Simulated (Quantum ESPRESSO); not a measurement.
# E(M) of CsEuCl3

Aim: the energy of CsEuCl3 as a function of the total spin moment of its primitive cell.

Program: Quantum ESPRESSO 7.5. Level of theory: PBE with U = 6 eV on Eu f (atomic projectors); plane waves with SSSP 1.3 efficiency PBE potentials, no spin-orbit coupling. Results are calculated unless marked as measured.

## Step 1: Starting point

It takes space group P4mm (No. 99, tetragonal). The conventional cell has a = 5.588 Å, b = 5.588 Å, c = 5.619 Å, α = 90.00°, β = 90.00°, γ = 90.00°. Cs has 12 Cl at 3.95 to 3.96 Å nearest. Nearest to Eu lie 6 Cl at 2.60 to 3.02 Å. Nearest to Cl lie 2 Eu at 2.60 to 3.02 Å and 4 Cs at 3.95 Å. Nearest to Cl lie 2 Eu at 2.79 Å and 4 Cs at 3.96 Å. Farther neighbours and most contacts between anions are not listed.

Coordinates:

```cif
data_structure
_symmetry_space_group_name_H-M 'P4mm'
_symmetry_Int_Tables_number 99
_cell_length_a 5.5880
_cell_length_b 5.5880
_cell_length_c 5.6190
_cell_angle_alpha 90.000
_cell_angle_beta 90.000
_cell_angle_gamma 90.000
_cell_volume 175.46
loop_
_atom_site_label
_atom_site_type_symbol
_atom_site_symmetry_multiplicity
_atom_site_Wyckoff_symbol
_atom_site_fract_x
_atom_site_fract_y
_atom_site_fract_z
_atom_site_occupancy
Cs1 Cs 1 a 0.00000 0.00000 0.00000 1
Eu1 Eu 1 b 0.50000 0.50000 0.51200 1
Cl1 Cl 1 b 0.50000 0.50000 0.97400 1
Cl2 Cl 2 c 0.00000 0.50000 0.50000 1
```

The cell comes from the Crystallography Open Database.

The settings of this session are cheaper than careful work needs (see the inputs), so it shows what such settings give, not the properties of the crystal.

## Step 2: The free run

pw.in reads:

```
&CONTROL
  calculation = 'scf'
  prefix = 'pwscf'
  outdir = './tmp'
  pseudo_dir = './pseudo'
  disk_io = 'nowf'
/
&SYSTEM
  ibrav = 0
  nat = 5
  ntyp = 3
  ecutwfc = 38
  ecutrho = 300
  nbnd = 36
  occupations = 'smearing'
  smearing = 'fd'
  degauss = 0.00367493
  nspin = 2
  starting_magnetization(1) = 0
  starting_magnetization(2) = 0.4118
  starting_magnetization(3) = 0
/
&ELECTRONS
  conv_thr = 1d-08
  electron_maxstep = 150
  mixing_beta = 0.3
/
ATOMIC_SPECIES
Cs    132.9055 Cs_pbe_v1.uspp.F.UPF
Eu    151.9640 Eu.paw.z_17.atompaw.wentzcovitch.v1.2.upf
Cl     35.4500 cl_pbe_v1.4.uspp.F.UPF
CELL_PARAMETERS angstrom
   5.5880000000    0.0000000000    0.0000000000
   0.0000000000    5.5880000000    0.0000000000
   0.0000000000    0.0000000000    5.6190000000
ATOMIC_POSITIONS crystal
Cs      0.0000000000    0.0000000000    0.0000000000
Eu      0.5000000000    0.5000000000    0.5120000000
Cl      0.5000000000    0.5000000000    0.9740000000
Cl      0.0000000000    0.5000000000    0.5000000000
Cl      0.5000000000    0.0000000000    0.5000000000
K_POINTS automatic
4 4 4 0 0 0
HUBBARD {atomic}
U Eu-4f 6.0000
```

Command:

```console
$ OMP_NUM_THREADS=1 mpirun -n 2 pw.x -nk 2 -in pw.in > pw.out
```

The log of the run:

```text
Program PWSCF v.7.5 starts

     file Eu.paw.z_17.atompaw.wentzcovitch.v1.2.upf: wavefunction(s)  6S 0P 5D 0D 4F 0F renormalized
     Message from routine setup:
     using ibrav=0 with symmetry is DISCOURAGED, use correct ibrav instead

     K-points division:     npool     =       2
     Subspace diagonalization in iterative solution of the eigenvalue problem:

     G-vector sticks info
     --------------------
     sticks:   dense  smooth     PW     G-vecs:    dense   smooth      PW
     Sum        2661    1353    401               103871    37497    6031

     Using Slab Decomposition

     bravais-lattice index     =            0
     lattice parameter (alat)  =      10.5598  a.u.
     unit-cell volume          =    1184.0456 (a.u.)^3
     number of atoms/cell      =            5
     number of atomic types    =            3
     number of electrons       =        47.00
     number of Kohn-Sham states=           36
     kinetic-energy cutoff     =      38.0000  Ry
     charge density cutoff     =     300.0000  Ry
     scf convergence threshold =      1.0E-08
     mixing beta               =       0.3000
     number of iterations used =            8  plain     mixing
     Exchange-correlation=  SLA  PW   PBX  PBC
                           (   1   4   3   4   0   0   0)
     Hubbard projectors: atomic
     Hubbard parameters of DFT+U (Dudarev formulation) in eV:
     U(Eu-4f) =  6.0000

     Internal variables: lda_plus_u =T, lda_plus_u_kind = 0

     Internal variables: orbital_resolved =F, hub_pot_fix =F, apply_U = F

     celldm(1)=  10.559790  celldm(2)=   0.000000  celldm(3)=   0.000000
     celldm(4)=   0.000000  celldm(5)=   0.000000  celldm(6)=   0.000000

     crystal axes: (cart. coord. in units of alat)
               a(1) = (   1.000000   0.000000   0.000000 )
               a(2) = (   0.000000   1.000000   0.000000 )
               a(3) = (   0.000000   0.000000   1.005548 )

     reciprocal axes: (cart. coord. in units 2 pi/alat)
               b(1) = (  1.000000  0.000000  0.000000 )
               b(2) = (  0.000000  1.000000  0.000000 )
               b(3) = (  0.000000  0.000000  0.994483 )

     PseudoPot. # 1 for Cs read from file:
     Cs_pbe_v1.uspp.F.UPF
     Pseudo is Ultrasoft + core correction, Zval =  9.0
     Generated by new atomic code, or converted to UPF format
     Using radial grid of  905 points,  6 beta functions with:
                l(1) =   0
                l(2) =   0
                l(3) =   1
                l(4) =   1
                l(5) =   2
                l(6) =   2
     Q(r) pseudized with  6 coefficients,  rinner =    1.500   1.500   1.500
                                                       1.500   1.500

     PseudoPot. # 2 for Eu read from file:
     Eu.paw.z_17.atompaw.wentzcovitch.v1.2.upf
     Pseudo is Projector augmented-wave + core cor, Zval = 17.0
     Generated using ATOMPAW code
     Shape of augmentation charge: BESSEL
     Using radial grid of 1109 points,  8 beta functions with:
                l(1) =   0
                l(2) =   0
                l(3) =   1
                l(4) =   1
                l(5) =   2
                l(6) =   2
                l(7) =   3
                l(8) =   3
     Q(r) pseudized with 0 coefficients

     PseudoPot. # 3 for Cl read from file:
     cl_pbe_v1.4.uspp.F.UPF
     Pseudo is Ultrasoft + core correction, Zval =  7.0
     Generated by new atomic code, or converted to UPF format
     Using radial grid of  909 points,  6 beta functions with:
                l(1) =   0
                l(2) =   0
                l(3) =   1
                l(4) =   1
                l(5) =   2
                l(6) =   2
     Q(r) pseudized with  8 coefficients,  rinner =    1.300   1.300   1.300
                                                       1.300   1.300

     atomic species   valence    mass     pseudopotential
     Cs                9.00   132.90550     Cs( 1.00)
     Eu               17.00   151.96400     Eu( 1.00)
     Cl                7.00    35.45000     Cl( 1.00)

     Starting magnetic structure
     atomic species   magnetization
     Cs              0.000
     Eu              0.412
     Cl              0.000

      8 Sym. Ops. (no inversion) found

   Cartesian axes

     site n.     atom                  positions (alat units)
         1        Cs     tau(   1) = (   0.0000000   0.0000000   0.0000000  )
         2        Eu     tau(   2) = (   0.5000000   0.5000000   0.5148404  )
         3        Cl     tau(   3) = (   0.5000000   0.5000000   0.9794034  )
         4        Cl     tau(   4) = (   0.0000000   0.5000000   0.5027738  )
         5        Cl     tau(   5) = (   0.5000000   0.0000000   0.5027738  )

     number of k points=    18  Fermi-Dirac smearing, width (Ry)=  0.0037
                       cart. coord. in units 2pi/alat
        k(    1) = (   0.0000000   0.0000000   0.0000000), wk =   0.0156250
        k(    2) = (   0.0000000   0.0000000   0.2486208), wk =   0.0312500
        k(    3) = (   0.0000000   0.0000000  -0.4972415), wk =   0.0156250
        k(    4) = (   0.0000000   0.2500000   0.0000000), wk =   0.0625000
        k(    5) = (   0.0000000   0.2500000   0.2486208), wk =   0.1250000
        [... 13 further k-points ...]

     Dense  grid:   103871 G-vectors     FFT dimensions: (  60,  60,  60)

     Smooth grid:    37497 G-vectors     FFT dimensions: (  45,  45,  45)

     Generating pointlists ...
     new r_m :   0.2919 (alat units)  3.0822 (a.u.) for type    1
     new r_m :   0.1916 (alat units)  2.0236 (a.u.) for type    2
     new r_m :   0.1916 (alat units)  2.0236 (a.u.) for type    3

     Initial potential from superposition of free atoms

     starting charge      46.9559, renormalised to      47.0000

     negative rho (up, down):  2.154E-02 2.204E-02

     STARTING HUBBARD OCCUPATIONS:

     =================== HUBBARD OCCUPATIONS ===================
     ------------------------ ATOM    2 ------------------------
     Tr[ns(  2)] (up, down, total) =   6.00000  0.00000  6.00000
     Atomic magnetic moment for atom   2 =   6.00000
     [... lines left out ...]
     Number of occupied Hubbard levels =    6.0000

     Atomic wfc used for Hubbard projectors are NOT orthogonalized

     Starting wfcs are   57 randomized atomic wfcs
     Checking if some PAW data can be deallocated...

     Self-consistent Calculation

     iteration #  1     ecut=    38.00 Ry     beta= 0.30
     Davidson diagonalization with overlap
     ethr =  1.00E-02,  avg # of iterations =  3.1

     =================== HUBBARD OCCUPATIONS ===================
     ------------------------ ATOM    2 ------------------------
     Tr[ns(  2)] (up, down, total) =   7.03255  0.03076  7.06330
     Atomic magnetic moment for atom   2 =   7.00179
     [... lines left out ...]
     Number of occupied Hubbard levels =    7.0633

     negative rho (up, down):  2.186E-02 2.232E-02

     total energy              =    -806.11394207 Ry
     estimated scf accuracy    <       0.65277266 Ry

     total magnetization       =     7.00 Bohr mag/cell
     absolute magnetization    =     7.29 Bohr mag/cell

     iteration #  2     ecut=    38.00 Ry     beta= 0.30
     Davidson diagonalization with overlap
     ethr =  1.39E-03,  avg # of iterations =  2.4

     negative rho (up, down):  2.190E-02 2.228E-02

     total energy              =    -806.22032888 Ry
     estimated scf accuracy    <       0.15036404 Ry

     total magnetization       =     7.00 Bohr mag/cell
     absolute magnetization    =     7.23 Bohr mag/cell

     iteration #  3     ecut=    38.00 Ry     beta= 0.30
     Davidson diagonalization with overlap
     ethr =  3.20E-04,  avg # of iterations =  9.2

     negative rho (up, down):  2.144E-02 2.169E-02

     total energy              =    -806.26044990 Ry
     estimated scf accuracy    <       0.02939094 Ry

     total magnetization       =     7.00 Bohr mag/cell
     absolute magnetization    =     7.15 Bohr mag/cell

     [... further iterations left out ...]

     iteration # 10     ecut=    38.00 Ry     beta= 0.30
     Davidson diagonalization with overlap
     ethr =  7.78E-08,  avg # of iterations =  2.6

     negative rho (up, down):  2.125E-02 2.143E-02

     total energy              =    -806.27434711 Ry
     estimated scf accuracy    <       0.00000059 Ry

     total magnetization       =     7.00 Bohr mag/cell
     absolute magnetization    =     7.09 Bohr mag/cell

     iteration # 11     ecut=    38.00 Ry     beta= 0.30
     Davidson diagonalization with overlap
     ethr =  1.25E-09,  avg # of iterations =  6.2

     negative rho (up, down):  2.124E-02 2.142E-02

     total energy              =    -806.27434751 Ry
     estimated scf accuracy    <       0.00000024 Ry

     total magnetization       =     7.00 Bohr mag/cell
     absolute magnetization    =     7.09 Bohr mag/cell

     iteration # 12     ecut=    38.00 Ry     beta= 0.30
     Davidson diagonalization with overlap
     ethr =  5.10E-10,  avg # of iterations =  3.9

     negative rho (up, down):  2.124E-02 2.142E-02

     total energy              =    -806.27434765 Ry
     estimated scf accuracy    <       0.00000001 Ry

     total magnetization       =     7.00 Bohr mag/cell
     absolute magnetization    =     7.09 Bohr mag/cell

     iteration # 13     ecut=    38.00 Ry     beta= 0.30
     Davidson diagonalization with overlap
     ethr =  2.46E-11,  avg # of iterations =  6.8

     negative rho (up, down):  2.124E-02 2.142E-02

     Magnetic moment per site  (integrated on atomic sphere of radius R)
     atom   1 (R=0.292)  charge=  7.6954  magn=  0.0012
     atom   2 (R=0.192)  charge= 13.9369  magn=  6.7606
     atom   3 (R=0.192)  charge=  5.7667  magn= -0.0136
     atom   4 (R=0.192)  charge=  5.7568  magn= -0.0136
     atom   5 (R=0.192)  charge=  5.7568  magn= -0.0136

     End of self-consistent calculation

     =================== HUBBARD OCCUPATIONS ===================
     ------------------------ ATOM    2 ------------------------
     Tr[ns(  2)] (up, down, total) =   6.98075  0.02091  7.00166
     Atomic magnetic moment for atom   2 =   6.95984
     [... lines left out ...]
     Number of occupied Hubbard levels =    7.0017

     [... lines left out ...]
     the Fermi energy is     6.0358 ev

!    total energy              =    -806.27434766 Ry
     estimated scf accuracy    <          6.5E-09 Ry
     smearing contrib. (-TS)   =      -0.00000000 Ry
     internal energy E=F+TS    =    -806.27434766 Ry

     The total energy is F=E-TS. E is the sum of the following terms:
     one-electron contribution =    -174.58681316 Ry
     hartree contribution      =     110.01418907 Ry
     xc contribution           =     -80.25931514 Ry
     ewald contribution        =    -204.75957110 Ry
     Hubbard energy            =       0.00882176 Ry
     one-center paw contrib.   =    -456.69165908 Ry

     total magnetization       =     7.00 Bohr mag/cell
     absolute magnetization    =     7.09 Bohr mag/cell

     convergence has been achieved in  13 iterations

=------------------------------------------------------------------------------=
   JOB DONE.
=------------------------------------------------------------------------------=
```

Elapsed: 2.1 min, on 2 MPI ranks of Arm Neoverse V2, shared host; peak memory 1.2 GiB; 4.3 min of CPU time.

Spin moment in the atom's sphere by atom:

```
atom  spin moment in the atom's sphere (μB)
 Cs1                                   0.00
 Eu2                                   6.76
 Cl3                                  -0.01
 Cl4                                  -0.01
 Cl5                                  -0.01
```

This step gave:

```
smearing term TS       : 3.24e-12 eV
magnetization          : 7 μB
absolute magnetization : 7.09 μB
final state            : ferromagnetic
```

## Step 3: Moment fixed at 0 μB

The two spin channels are filled to separate Fermi energies, so that the total moment meets the target. Half of the up one less the down one is the slope dE/dM.

pw.in, as its differences from that of step 2:

```diff
@@ -13,3 +13,3 @@
   ecutrho = 300
-  nbnd = 36
+  nbnd = 38
   occupations = 'smearing'
@@ -19,4 +19,5 @@
   starting_magnetization(1) = 0
-  starting_magnetization(2) = 0.4118
+  starting_magnetization(2) = 0.0206
   starting_magnetization(3) = 0
+  tot_magnetization = 0
 /
```

The log of the run:

```text
     [... lines left out ...]
Program PWSCF v.7.5 starts
     [... lines left out ...]
     number of atoms/cell      =            5
     [... lines left out ...]
     number of electrons       =        47.00 (up:  23.50, down:  23.50)
     number of Kohn-Sham states=           38
     kinetic-energy cutoff     =      38.0000  Ry
     charge density cutoff     =     300.0000  Ry
     scf convergence threshold =      1.0E-08
     [... lines left out ...]
      8 Sym. Ops. (no inversion) found
     [... lines left out ...]
     number of k points=    18  Fermi-Dirac smearing, width (Ry)=  0.0037
     [... lines left out ...]
     iteration # 76     ecut=    38.00 Ry     beta= 0.30
     [... lines left out ...]
[key lines of the parts left out:]
total energy              =    -805.72540428 Ry
total magnetization       =    -0.00 Bohr mag/cell
```

Elapsed: 11 min, on 2 MPI ranks; peak memory 1.3 GiB.

Residual by cycle:

cycle, log10 residual and a bar from the least value:
```
        1        2.0 ##############################
        8        1.4 ###########################
       14        0.6 #######################
       21       -0.4 ###################
       28       -2.4 ##########
       35       -4.4 #
       41       -4.7 
       48       -4.7 
       55       -4.7 
       62       -4.7 
       68       -4.7 
       75       -3.7 #####
```

The run was cut off at its time limit.

After 75 cycles the residual stands at 2.1e-4.

## Step 4: Moment fixed at 1.575 μB

pw.in, as its differences from that of step 3:

```diff
@@ -19,5 +19,5 @@
   starting_magnetization(1) = 0
-  starting_magnetization(2) = 0.0206
+  starting_magnetization(2) = 0.0926
   starting_magnetization(3) = 0
-  tot_magnetization = 0
+  tot_magnetization = 1.575
 /
```

The log of the run:

```text
     [... lines left out ...]
Program PWSCF v.7.5 starts
     [... lines left out ...]
     number of atoms/cell      =            5
     [... lines left out ...]
     number of electrons       =        47.00 (up:  24.29, down:  22.71)
     number of Kohn-Sham states=           38
     kinetic-energy cutoff     =      38.0000  Ry
     charge density cutoff     =     300.0000  Ry
     scf convergence threshold =      1.0E-08
     [... lines left out ...]
      8 Sym. Ops. (no inversion) found
     [... lines left out ...]
     number of k points=    18  Fermi-Dirac smearing, width (Ry)=  0.0037
     [... lines left out ...]
     iteration # 65     ecut=    38.00 Ry     beta= 0.30
     [... lines left out ...]
[key lines of the parts left out:]
total energy              =    -805.80782598 Ry
total magnetization       =     1.57 Bohr mag/cell
```

Run time: 9.8 min. Hardware: 2 MPI ranks; peak memory 1.3 GiB.

Residual by cycle:

cycle, log10 residual and a bar from the least value:
```
        1        1.9 ##############################
        7        1.2 ##########################
       12        1.0 #########################
       18       -0.4 ##################
       24       -3.4 ##
       30       -3.8 
       35       -3.8 
       41       -3.8 
       47       -2.8 #####
       53       -3.7 #
       58       -3.1 ###
       64       -2.4 #######
```

The run was cut off at its time limit.

After 64 cycles the residual stands at 0.0038.

## Step 5: Moment fixed at 3.15 μB

pw.in, as its differences from that of step 4:

```diff
@@ -13,3 +13,3 @@
   ecutrho = 300
-  nbnd = 38
+  nbnd = 39
   occupations = 'smearing'
@@ -19,5 +19,5 @@
   starting_magnetization(1) = 0
-  starting_magnetization(2) = 0.0926
+  starting_magnetization(2) = 0.1853
   starting_magnetization(3) = 0
-  tot_magnetization = 1.575
+  tot_magnetization = 3.15
 /
```

The log of the run:

```text
     [... lines left out ...]
Program PWSCF v.7.5 starts
     [... lines left out ...]
     number of atoms/cell      =            5
     [... lines left out ...]
     number of electrons       =        47.00 (up:  25.07, down:  21.93)
     number of Kohn-Sham states=           39
     kinetic-energy cutoff     =      38.0000  Ry
     charge density cutoff     =     300.0000  Ry
     scf convergence threshold =      1.0E-08
     [... lines left out ...]
      8 Sym. Ops. (no inversion) found
     [... lines left out ...]
     number of k points=    18  Fermi-Dirac smearing, width (Ry)=  0.0037
     [... lines left out ...]
     iteration # 61     ecut=    38.00 Ry     beta= 0.30
     [... lines left out ...]
[key lines of the parts left out:]
total energy              =    -805.92550147 Ry
total magnetization       =     3.15 Bohr mag/cell
```

Wall time 9 min (2 MPI ranks); peak memory 1.3 GiB.

Residual by cycle:

cycle, log10 residual and a bar from the least value:
```
        1        1.7 ##############################
        6        0.7 #######################
       12       -1.1 ###########
       17       -2.0 ######
       22       -2.8 
       28       -2.7 
       33       -2.8 
       39       -2.8 
       44       -2.8 
       49       -2.4 ##
       55       -2.3 ###
       60       -2.5 ##
```

The run was cut off at its time limit.

After 60 cycles the residual stands at 0.0029.

(Continued in part 2 of 2.)

[Logs and program files are shortened in this print: banners, set-up blocks, solver, clock and traceback lines can be left out without a mark of their own.]

[Logs are printed without paths, hosts, clocks, repeated set-up lines and the standing remarks that a program may print on its own settings, such as how far it seeks lower states.]

[Hosts, paths, dates, database ids (printed as entryN), source tags and the programs' standing remarks are cut or masked in the printed files.]

[Where a cell is said to come from a database of computed structures, the database is the Materials Project.]
